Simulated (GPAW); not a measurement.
## F K ELNES/XANES of CaF2 (Fluorite, Fm-3m) from DFT

What does one-electron theory with a core hole give for the F K edge of CaF2 (Fluorite, Fm-3m)?

Main program and level: GPAW 26.7.0; X-ray absorption from dipole matrix elements to empty bands, plane-wave PAW revPBE.

**1. Set-up**

It takes space group Fm-3m (No. 225, cubic). The conventional cell has a = 5.462 Å, b = 5.462 Å, c = 5.462 Å, α = 90.00°, β = 90.00°, γ = 90.00°. Ca has 8 F at 2.37 Å nearest. Nearest to F lie 4 Ca at 2.37 Å. Farther neighbours and most contacts between anions are not listed.

**2. Ground state of the crystal**

A plain self-consistent run shows whether there is a gap, which decides the set-up of the core-hole run.

File scf.py:

```python
import numpy as np
from ase import Atoms
from ase.parallel import parprint, paropen
from gpaw import GPAW, PW, FermiDirac, Mixer, MixerDif, setup_paths
from gpaw.test import gen
setup_paths.insert(0, '.')
gen('F', name='nch1s', xcname='revPBE', corehole=(1, 0, 0), write_xml=True)
from gpaw.mpi import world
world.barrier()

atoms = Atoms('CaF2',
    cell=[[0, 2.731, 2.731],
     [2.731, 0, 2.731],
     [2.731, 2.731, 0]],
    scaled_positions=[[0, 0, 0],
     [0.75, 0.75, 0.75],
     [0.25, 0.25, 0.25]],
    pbc=True)
atoms.calc = calc = GPAW(legacy_gpaw=True, mode=PW(500), xc='revPBE', setups={1: 'nch1s'},
    kpts={'size': (8, 8, 8), 'gamma': True}, occupations=FermiDirac(0.05),
    charge=0, mixer=Mixer(0.1, 5, 50), maxiter=150,
    convergence={'density': 0.0001}, txt='scf.txt')
energy = atoms.get_potential_energy() + calc.get_reference_energy()
ef = calc.get_fermi_level()
out = dict(energy=energy, fermi=ef, forces=atoms.get_forces().tolist())
parprint(f'all-electron energy {energy:.4f} eV, Fermi level {ef:.4f} eV')
ev = np.array([[calc.get_eigenvalues(k, s) for k in range(len(calc.get_ibz_k_points()))] for s in range(calc.get_number_of_spins())])
out['homo'], out['lumo'], out['counts'] = ev[ev < ef].max(), ev[ev > ef].min(), sorted(set((ev < ef).sum((0, 2)).tolist()))
out['filled'] = (ev[:, 0] < ef).sum(1).tolist()
import json
with paropen('out.json', 'w') as f:
    json.dump(out, f)
```

Command:

```bash
$ OMP_NUM_THREADS=1 mpirun -n 4 gpaw python scf.py
```

Numbers of over 12 decimals in the logs are rounded to 6 here.

Log:

```text
Input parameters:
  convergence: {density: 0.0001}
  kpts: {gamma: True,
         size: (8, 8, 8)}
  maxiter: 150
  mixer: {backend: pulay,
          beta: 0.1,
          method: separate,
          nmaxold: 5,
          weight: 50}
  mode: {ecut: 500.0,
         name: pw}
  occupations: {fixmagmom: False,
                name: fermi-dirac,
                width: 0.05}
  setups: {1: nch1s}
  xc: revPBE

Initialize ...

[... PAW data sets ...]

Reference energy: -23945.811415  # eV

Spin-paired calculation

[... convergence settings ...]
Symmetries present (total): 24
  [... symmetry matrices ...]

512 k-points: 8 x 8 x 8 Monkhorst-Pack grid + [1/16,1/16,1/16]
29 k-points in the irreducible part of the Brillouin zone
       k-points in crystal coordinates                weights
   0:     0.00000000    0.00000000    0.00000000          1/512
   1:     0.12500000    0.12500000    0.00000000          6/512
   2:     0.12500000    0.12500000    0.12500000          8/512
   3:     0.25000000    0.12500000    0.12500000         12/512
   4:     0.25000000    0.25000000    0.00000000          6/512
   5:     0.25000000    0.25000000    0.12500000         24/512
   6:     0.25000000    0.25000000    0.25000000          8/512
   7:     0.37500000    0.25000000   -0.37500000         24/512
   8:     0.37500000    0.25000000    0.12500000         24/512
   9:     0.37500000    0.25000000    0.25000000         24/512
          ...
  28:     0.50000000    0.50000000    0.50000000          4/512

Wave functions: Plane wave expansion
  Cutoff energy: 500.000 eV
  Number of coefficients (min, max): 1007, 1056
  Pulay-stress correction: 0.000000 eV/Ang^3 (de/decut=0.000000)
  Using FFTW library
  Wavefunction extrapolation:
    Improved wavefunction reuse through dual PAW basis

Occupation numbers: Fermi-Dirac:
  width: 0.0500  # eV

Eigensolver
   Davidson(niter=2)

Densities:
  Coarse grid: 20*20*20 grid
  Fine grid: 40*40*40 grid
  Total Charge: 0.000000

Density mixing:
  Method: separate
  Backend: pulay
  Linear mixing parameter: 0.1
  old densities: 5
  Width of damping distribution: 1.1
  Damping of long wavelength oscillations: 50

[... Hamiltonian set-up ...]
Number of atoms: 3
Number of atomic orbitals: 13
Number of bands in calculation: 13
Number of valence electrons: 24
Bands to converge: occupied

... initialized

Initializing position-dependent things.

Density initialized from atomic densities
Creating initial wave functions:
  13 bands from LCAO basis set

                    F

           F

       Ca

Atomic positions and initial magnetic moments

Positions:
   0 Ca     0.000000    0.000000    0.000000    ( 0.0000,  0.0000,  0.0000)
   1 F      4.096500    4.096500    4.096500    ( 0.0000,  0.0000,  0.0000)
   2 F      1.365500    1.365500    1.365500    ( 0.0000,  0.0000,  0.0000)

Unit cell:
           periodic     x           y           z      points  spacing
  1. axis:    yes    0.000000    2.731000    2.731000    20     0.1577
  2. axis:    yes    2.731000    0.000000    2.731000    20     0.1577
  3. axis:    yes    2.731000    2.731000    0.000000    20     0.1577

  Lengths:   3.862217   3.862217   3.862217
  Angles:   60.000000  60.000000  60.000000

Effective grid spacing dv^(1/3) = 0.1720

iter:   1   -16.976704
iter:   2   -16.573975   -0.91  -1.18
iter:   3   -16.205915   -0.56  -1.27
iter:   4   -16.457354   -0.82  -1.48
iter:   5   -16.313185   -1.37  -1.74
iter:   6   -16.314924   -2.39  -2.52
iter:   7   -16.317214c  -3.10  -2.79
iter:   8   -16.315518c  -3.39  -2.66
iter:   9   -16.315460c  -3.97  -3.12
iter:  10   -16.315488c  -5.56  -3.41
iter:  11   -16.315518c  -4.03  -3.37
iter:  12   -16.315474c  -5.46  -3.54
iter:  13   -16.315478c  -6.47  -3.97
iter:  14   -16.315469c  -5.61  -3.85
iter:  15   -16.315469c  -6.47  -4.06c
iter:  16   -16.315470c  -7.72c -4.09c

Converged after 16 iterations.

Dipole moment: (-0.000000, -0.000000, -0.000000) |e|*Ang

Energy contributions relative to reference atoms: (reference = -23945.811415)

Kinetic:        +22.403680
Potential:      -20.182812
External:        +0.000000
XC:             -18.413812
Entropy (-ST):   -0.000000
Local:           -0.122527
SIC:             +0.000000
--------------------------
Free energy:    -16.315470
Extrapolated:   -16.315470

Showing only first 2 kpts
 Kpt  Band  Eigenvalues  Occupancy
  0    10      0.87195    2.00000
  0    11      0.87195    2.00000
  0    12      8.67961    0.00000

  1    10      0.87840    2.00000
  1    11      0.87968    2.00000
  1    12      9.20622    0.00000

Fermi level: 3.25894

Gap: 7.568 eV
Transition (v -> c):
  (s=0, k=24, n=11, [0.50, 0.50, 0.00]) -> (s=0, k=0, n=12, [0.00, 0.00, 0.00])
Direct/indirect transitions are different
Direct gap: 7.808 eV
Transition at: (s=0, k=0, n=11, [0.00, 0.00, 0.00])

Forces in eV/Ang:
  0 Ca    0.00000   -0.00000   -0.00000
  1 F    -0.00000   -0.00000    0.00000
  2 F     0.00000    0.00000    0.00000
Scalar-relativistic atomic revPBE calculation for F (Fluorine, Z=9)
Core hole in 1s state (1s occupation: 2.0)
300 radial gridpoints.
|------------------------------------------------|
|------------------------------------------------|
[... the atom generator's iteration count ...]

Energy contributions:
-------------------------
Kinetic:      +99.714576
XC:           -10.281893
Potential:   -189.237499
-------------------------
Total:        -99.804817

state      eigenvalue         ekin         rmax
-----------------------------------------------
1s^2.0 :   -24.387643    37.275528        0.114
2s^2.0 :    -1.099999     4.184297        0.764
2p^5.0 :    -0.405820     3.358985        0.709
-----------------------------------------------
(units: Bohr and Hartree)

Generating PAW setup
Kinetic energy of the core from tauc = 74.626399
Cutoffs:
rc(s)=1.200
rc(p)=1.200
rc(d)=1.200
rc(vbar)=1.080
rc(comp)=1.200
rc(nct)=1.200

Kinetic energy of the core states: 74.551055
Charge: 0.0
Core electrons: 2.0
Valence electrons: 7.0
Pseudo-core charge: 0.000366
Shape function alpha=6.944
Pseudo-electron charge 6.030126
state    eigenvalue         norm
--------------------------------
2s(2) :    -1.099999     1.064519
*s    :    -0.099999
2p(5) :    -0.405820     0.780145
*p    :     0.594180
*d    :     0.000000
--------------------------------

Diagonalizing with gridspacing h=0.050

state   all-electron     PAW
-------------------------------
2s:      -1.099999    -1.101695
2p:      -0.405820    -0.407941
*d:                    0.050828
*f:                    0.078117
-------------------------------
all-electron energy -23962.1269 eV, Fermi level 3.2589 eV
```

Elapsed: 4 s, on 4 MPI ranks of Arm Neoverse V2, shared host; peak memory 0.17 GiB.

The mesh shows a gap of 7.57 eV, so the hole is first treated in a charged cell, without the excited electron.

**3. Spectrum without a core hole, **

This cheap baseline ignores the attraction of the hole: it shows the absorber's empty states as they are in the ground state. The data set with a hole of occupation 0 only carries the core orbital.

File xas.py:

```python
import numpy as np
from ase import Atoms
from ase.parallel import parprint, paropen
from gpaw import GPAW, PW, FermiDirac, Mixer, MixerDif, setup_paths
from gpaw.test import gen
setup_paths.insert(0, '.')
gen('F', name='nch1s', xcname='revPBE', corehole=(1, 0, 0), write_xml=True)
from gpaw.mpi import world
world.barrier()

atoms = Atoms('CaF2',
    cell=[[0, 2.731, 2.731],
     [2.731, 0, 2.731],
     [2.731, 2.731, 0]],
    scaled_positions=[[0, 0, 0],
     [0.75, 0.75, 0.75],
     [0.25, 0.25, 0.25]],
    pbc=True)
atoms.calc = calc = GPAW(legacy_gpaw=True, mode=PW(500), xc='revPBE', setups={1: 'nch1s'},
    kpts={'size': (8, 8, 8), 'gamma': True}, occupations=FermiDirac(0.02),
    charge=0, mixer=Mixer(0.1, 5, 50), maxiter=150,
    convergence={'density': 0.0001}, txt='scf.txt')
energy = atoms.get_potential_energy() + calc.get_reference_energy()
ef = calc.get_fermi_level()
out = dict(energy=energy, fermi=ef, forces=atoms.get_forces().tolist())
parprint(f'all-electron energy {energy:.4f} eV, Fermi level {ef:.4f} eV')
ev = np.array([[calc.get_eigenvalues(k, s) for k in range(len(calc.get_ibz_k_points()))] for s in range(calc.get_number_of_spins())])
out['homo'], out['lumo'], out['counts'] = ev[ev < ef].max(), ev[ev > ef].min(), sorted(set((ev < ef).sum((0, 2)).tolist()))
out['filled'] = (ev[:, 0] < ef).sum(1).tolist()

from ase.units import Ha
from gpaw.xas import dipole_matrix_elements
nb = int(calc.get_number_of_electrons() / 2) + 28
top = nb
nscf = calc.fixed_density(kpts={'size': (5, 5, 5), 'gamma': True},
    convergence={'eigenstates': 1.0}, txt='nscf.txt')
nscf.diagonalize_full_hamiltonian(nbands=nb)
cell = atoms.cell.array
ops = [cell.T @ U.T @ np.linalg.inv(cell.T) for U in nscf.wfs.kd.symmetry.op_scc]
filled = [12]  # bands filled in the ground state, by spin
E = np.arange(-25, 34, 0.1)
fwhm = np.interp(E, [4, 25], [0.9, 3.5])
Y, X, zero, highest = 0, 0, 1e9, 1e9
for spin in range(nscf.get_number_of_spins()):
    wfs = nscf.wfs
    A = dipole_matrix_elements(wfs.setups[1])
    eps = np.zeros((wfs.kd.nibzkpts, nb))
    d = np.zeros((3, A.shape[1], wfs.kd.nibzkpts, nb), complex)
    for kpt in wfs.kpt_u:
        if kpt.s == spin and 1 in kpt.P_ani:
            eps[kpt.k] = kpt.eps_n * Ha
            d[:, :, kpt.k] = (kpt.weight * wfs.nspins / 2) ** 0.5 * np.inner(A, kpt.P_ani[1])
    world.sum(eps)
    world.sum(d)
    T = np.einsum('amkn,bmkn->abkn', d, d.conj()).real
    T = sum(np.einsum('ai,ijkn,bj->abkn', R, T, R) for R in ops) / len(ops)
    empty = np.ones_like(eps, bool) & (np.arange(nb) >= filled[spin])
    zero, highest = min(zero, eps[empty].min()), min(highest, eps[:, top - 1].min())
    lines = [(eps, T, empty)] if spin == 0 else lines + [(eps, T, empty)]
for eps, T, empty in lines:
    f = np.einsum('aakn->akn', T).reshape(3, -1)
    x = eps.ravel() - zero
    w = np.interp(x, E, fwhm) / 2.35482
    g = np.exp(-0.5 * ((E[:, None] - x) / w) ** 2) / (w * (2 * np.pi) ** 0.5)
    Y = Y + (f * empty.ravel()) @ g.T
    X = X + (f * ~empty.ravel()) @ g.T
out.update(E=E.round(2).tolist(), xas=Y.tolist(), xes=X.tolist(), zero=zero, valid=highest - zero, nk=len(eps), nb=nb)
for i in range(0, len(E), 10):
    parprint(f'{E[i]:7.2f}', *(f'{v:10.3e}' for v in Y[:, i]))
import json
with paropen('out.json', 'w') as f:
    json.dump(out, f)
```

Command:

```bash
$ OMP_NUM_THREADS=1 mpirun -n 4 gpaw python xas.py
```

Log:

```text
Input parameters:
  convergence: {density: 0.0001}
  kpts: {gamma: True,
         size: (8, 8, 8)}
  maxiter: 150
  mixer: {backend: pulay,
          beta: 0.1,
          method: separate,
          nmaxold: 5,
          weight: 50}
  mode: {ecut: 500.0,
         name: pw}
  occupations: {fixmagmom: False,
                name: fermi-dirac,
                width: 0.02}
  setups: {1: nch1s}
  xc: revPBE

Initialize ...

[...]
--------------------------
Free energy:    -16.310555
Extrapolated:   -16.310555

Showing only first 2 kpts
 Kpt  Band  Eigenvalues  Occupancy
[...]
1    11      0.88309    2.00000
  1    12      9.87554    0.00000

Fermi level: 3.25894

Gap: 7.625 eV
Transition (v -> c):
  (s=0, k=6, n=11, [0.40, 0.40, -0.20]) -> (s=0, k=0, n=12, [0.00, 0.00, 0.00])
Direct/indirect transitions are different
Direct gap: 7.808 eV
Transition at: (s=0, k=0, n=11, [0.00, 0.00, 0.00])
[key lines of the parts left out:]
Converged after 5 iterations.
Dipole moment: (-0.000000, -0.000000, -0.000000) |e|*Ang
```

Wall time 14 s (4 MPI ranks); peak memory 0.15 GiB.

The run ended with an error.

The program stopped, so this step gives no result.

**4. Supercell without a hole, the energy reference**

The photon energy needs a difference of total energies, so the cell and mesh of the coming hole run are first run without a hole.

scf.py: that of step 2 with these lines changed.

```diff
@@ -10,12 +10,27 @@
 
-atoms = Atoms('CaF2',
-    cell=[[0, 2.731, 2.731],
-     [2.731, 0, 2.731],
-     [2.731, 2.731, 0]],
+atoms = Atoms('Ca6F12',
+    cell=[[5.462, -2.731, 2.731],
+     [-5.462, -2.731, 2.731],
+     [2.731, -5.462, -2.731]],
     scaled_positions=[[0, 0, 0],
-     [0.75, 0.75, 0.75],
-     [0.25, 0.25, 0.25]],
+     [0.33333333, 0, 0.33333333],
+     [0.5, 0.5, 0],
+     [0.16666667, 0.5, 0.66666667],
+     [0.66666667, 0, 0.66666667],
+     [0.83333333, 0.5, 0.33333333],
+     [0.875, 0.625, 0],
+     [0.20833333, 0.625, 0.33333333],
+     [0.375, 0.125, 0],
+     [0.04166667, 0.125, 0.66666667],
+     [0.54166667, 0.625, 0.66666667],
+     [0.70833333, 0.125, 0.33333333],
+     [0.29166667, 0.875, 0.66666667],
+     [0.625, 0.875, 0],
+     [0.79166667, 0.375, 0.66666667],
+     [0.45833333, 0.375, 0.33333333],
+     [0.95833333, 0.875, 0.33333333],
+     [0.125, 0.375, 0]],
     pbc=True)
-atoms.calc = calc = GPAW(legacy_gpaw=True, mode=PW(500), xc='revPBE', setups={1: 'nch1s'},
-    kpts={'size': (8, 8, 8), 'gamma': True}, occupations=FermiDirac(0.05),
+atoms.calc = calc = GPAW(legacy_gpaw=True, mode=PW(500), xc='revPBE', setups={6: 'nch1s'},
+    kpts={'size': (3, 2, 3), 'gamma': True}, occupations=FermiDirac(0.02),
     charge=0, mixer=Mixer(0.1, 5, 50), maxiter=150,
```

Command:

```bash
$ OMP_NUM_THREADS=1 mpirun -n 4 gpaw python scf.py
```

Log:

```text
Input parameters:
  convergence: {density: 0.0001}
  kpts: {gamma: True,
         size: (3, 2, 3)}
  maxiter: 150
  mixer: {backend: pulay,
          beta: 0.1,
          method: separate,
          nmaxold: 5,
          weight: 50}
  mode: {ecut: 500.0,
         name: pw}
  occupations: {fixmagmom: False,
                name: fermi-dirac,
                width: 0.02}
  setups: {6: nch1s}
  xc: revPBE

Initialize ...

[...]
2s(2) :    -1.099999     1.064519
*s    :    -0.099999
2p(5) :    -0.405820     0.780145
*p    :     0.594180
*d    :     0.000000
--------------------------------

Diagonalizing with gridspacing h=0.050

state   all-electron     PAW
-------------------------------
2s:      -1.099999    -1.101695
2p:      -0.405820    -0.407941
*d:                    0.050828
*f:                    0.078117
-------------------------------
all-electron energy -143772.8376 eV, Fermi level 3.2540 eV
[key lines of the parts left out:]
Converged after 19 iterations.
Dipole moment: (-0.000000, 0.000000, -0.000000) |e|*Ang
Free energy:    -97.969930
Fermi level: 3.25403
```

Run time: 36 s. Hardware: 4 MPI ranks; peak memory 0.32 GiB; 2.4 min of CPU time.

Reference energy: -143772.838 eV with the cores included.

(Continued in part 2 of 3.)

[Banner, clock and machine lines of the logs are left out without a mark of their own.]

[Logs are printed without paths, hosts, clocks, repeated set-up lines and the standing remarks that a program may print on its own settings, such as how far it seeks lower states.]

[Hosts, paths, dates, database ids (printed as entryN), source tags and the programs' standing remarks are cut or masked in the printed files.]

[Lists of maxima count a maximum above −3 eV only where it reaches 4 % of the highest in the window and stands out from its surroundings by 2 % of it (1.5 % where it reaches 55 %); shoulders and weaker maxima are passed over, and of the rest the first, up to two pre-edge ones and the few strongest are named.]
